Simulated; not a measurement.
# Second-order optical response of GaN

How strongly does GaN double the frequency of light?

Calculated with an electronic-structure code; DFT, PBE, plane-wave PAW, default files, scalar-relativistic, independent-particle optical response without local fields.

This is a report of a sequence of runs, with most program output left out.

## Step 1: Starting point

It takes space group F-43m (No. 216, cubic). Conventional cell: a = 4.507 Å, b = 4.507 Å, c = 4.507 Å, α = 90.00°, β = 90.00°, γ = 90.00°. Nearest to Ga lie 4 N at 1.95 Å. N has 4 Ga at 1.95 Å nearest. Farther neighbours and most contacts between anions are not listed.

## Step 2: Ground state and bands

First the ground state: is it a metal or has it a gap?

This step: DFT, PBE, plane-wave PAW, default files, scalar-relativistic, ground state.

Contents of input.yaml:

```yaml
crystal:
  lattice:
    - [0.0, 2.2535006075, 2.2535006075]
    - [2.2535006075, 0.0, 2.2535006075]
    - [2.2535006075, 2.2535006075, 0.0]
  atoms:
    - { symbol: Ga, position: [0.0, 0.0, 0.0] }
    - { symbol: "N", position: [0.25, 0.25, 0.25] }
kpoints:
  mp_grid: { grid: [9, 9, 9] }
  band_path:
    path:
      - [[0.0, 0.0, 0.0], [0.5, 0.0, 0.5], [0.5, 0.25, 0.75], [0.375, 0.375, 0.75], [0.0, 0.0, 0.0], [0.5, 0.5, 0.5], [0.625, 0.25, 0.625], [0.5, 0.25, 0.75], [0.5, 0.5, 0.5], [0.375, 0.375, 0.75]]
      - [[0.625, 0.25, 0.625], [0.5, 0.0, 0.5]]
    npoints: 6
scf:
  occupations: { method: fermi_dirac, width: 0.05 }
  n_extra_bands: 6
hamiltonian:
  xc: pbe
  pseudopotentials: { kind: paw }
output:
  forces: true
  stress: true
  populations: true
  write_bands: true
  write_density: true
  write_potential: true
  elf: true
  volumetric_format: npy
```

Started as:

```console
> dft run input.yaml --threads 4 --pin off --max-ram 8192MiB --backend cpu --events-out ev --progress --plain --runs-dir out
```

Wall time 0.57 s (4 threads of Intel Xeon Platinum 8488C (Sapphire Rapids), shared host); peak memory 0.45 GiB; 1.7 s of CPU time.

This step gave:

```
free energy                  : -4167.8980 eV
Fermi energy                 : 10.55 eV
gap by band count            : 1.717 eV
electrons                    : 18
symmetry operations          : 24
pressure                     : 5.028 GPa
volume                       : 22.89 Å³
gap on the path              : 1.717 eV
least direct gap on the path : 1.717 eV
```

There is a gap, 1.72 eV on the path. The cell is left with a pressure of 5.0 GPa, as it stands unrelaxed at this level.

## Step 3: Spectrum

With the density converged, the vertical transitions are summed over the zone.

This step: DFT, PBE, plane-wave PAW, default files, scalar-relativistic, independent-particle optical response without local fields.

input.yaml, the sections that differ from step 2:

```yaml
kpoints:
  mp_grid: { grid: [9, 9, 9] }
scf:
  occupations: { method: fixed }
output:
  optics:
    e_range: [0, 20]
    de: 0.05
    sigma: 0.1
    nscf_kmesh: { grid: [10, 10, 10] }
    bands: { spectra_wanted_up_to: 20 }
# crystal, hamiltonian: as in step 2
```

It took 3.1 s on 4 threads; peak memory 0.67 GiB.

This step gave:

- electronic dielectric constant ε∞, mean over x, y and z (by symmetry where fewer were run): 6.093
- absorption onset, first axis (α over 10⁴ cm⁻¹, or the direct gap if that lies higher): 1.742 eV
- main peak of Im epsilon, first axis: 9.017 eV
- photocurrent from vertical transitions in a film 500 nm thick on a perfect mirror (two passes), AM1.5G, no front reflection, all carriers collected: 20.79 mA/cm²
- least direct gap on the mesh: 1.717 eV
- bands summed: 23
- spectra valid up to: 31.15 eV
- program's estimate of the k-sum error in Im epsilon: 0.12 %
- electrons in the f-sum: 8.134

The Im ε, any direction has structure finer than the step of the table below, so its rows give means over 0.5 eV, whole bins alone (the curve runs from 0 to 20 eV). Peaks (eV: height): 7.25: 8.42, 9.00: 9.93, 11.40: 8.12.

Table of Im ε, any direction by photon energy; means over each step:

| photon energy (eV) | Im ε, any direction |
| --- | --- |
| 1.0 | 0 |
| 1.5 | 0.0409 |
| 2.0 | 0.885 |
| 2.5 | 1.33 |
| 3.0 | 1.53 |
| 3.5 | 1.70 |
| 4.0 | 1.89 |
| 4.5 | 2.16 |
| 5.0 | 2.66 |
| 5.5 | 4.15 |
| 6.0 | 5.45 |
| 6.5 | 8.01 |
| 7.0 | 8.30 |
| 7.5 | 7.99 |
| 8.0 | 5.22 |
| 8.5 | 3.44 |
| 9.0 | 8.12 |
| 9.5 | 7.51 |
| 10.0 | 6.11 |
| 10.5 | 4.62 |
| 11.0 | 5.11 |
| 11.5 | 7.24 |
| 12.0 | 5.09 |
| 12.5 | 3.38 |
| 13.0 | 2.51 |
| 13.5 | 2.02 |
| 14.0 | 1.52 |
| 14.5 | 1.20 |
| 15.0 | 0.905 |
| 15.5 | 0.832 |
| 16.0 | 0.814 |
| 16.5 | 0.731 |
| 17.0 | 0.726 |
| 17.5 | 0.818 |
| 18.0 | 0.785 |
| 18.5 | 0.615 |
| 19.0 | 0.573 |
| 19.5 | 0.434 |

## Step 4: Second-order susceptibility

The static χ(2) follows from first-order wave functions by the 2n+1 theorem, local fields included.

This step: DFT, PBE, plane-wave PAW, default files, scalar-relativistic, static second-order response by perturbation theory.

input.yaml, the sections that differ from step 3:

```yaml
dielectric:
  raman: true
# crystal, kpoints, scf, hamiltonian: as in step 3
# output: removed
```

Wall time 32 s (4 threads); peak memory 0.96 GiB.

Read-outs, printed or worked out from the files:

```
largest chi(2) component at low energy : 11.47 pm/V
```

Static second-order susceptibility; symmetry ties some of these components together. Chi2, by row:

| component | χ(2) (pm/V) | d (pm/V) |
| --- | --- | --- |
| xyz | 11.47 | 5.73 |

## Step 5: Results

| Quantity | Value |
| --- | --- |
| gap on the path | 1.72 eV |
| least direct gap on the path | 1.72 eV |
| electronic dielectric constant ε∞, mean over x, y and z (by symmetry where fewer were run) (independent particles) | 6.09 |
| absorption onset, first axis (α over 10⁴ cm⁻¹, or the direct gap if that lies higher) | 1.74 eV |
| main peak of Im epsilon, first axis | 9.02 eV |
| photocurrent from vertical transitions in a film 500 nm thick on a perfect mirror (two passes), AM1.5G, no front reflection, all carriers collected | 20.8 mA/cm² |
| largest chi(2) component at low energy (second-order susceptibility) | 11.5 pm/V |

The largest component at low energy is 11.5 pm/V. In the base spectrum excitons and phonon-assisted transitions are missing, and so are local fields; PBE gaps are as a rule too small, which pulls the onset down and ε∞ up. In the base run ε includes the program's bounded estimate of what the bands above those summed add.

[Logs are printed without paths, hosts, clocks, repeated set-up lines and the standing remarks that a program may print on its own settings, such as how far it seeks lower states.]

[Hosts, paths, dates, database ids (printed as entryN), source tags and the programs' standing remarks are cut or masked in the printed files.]
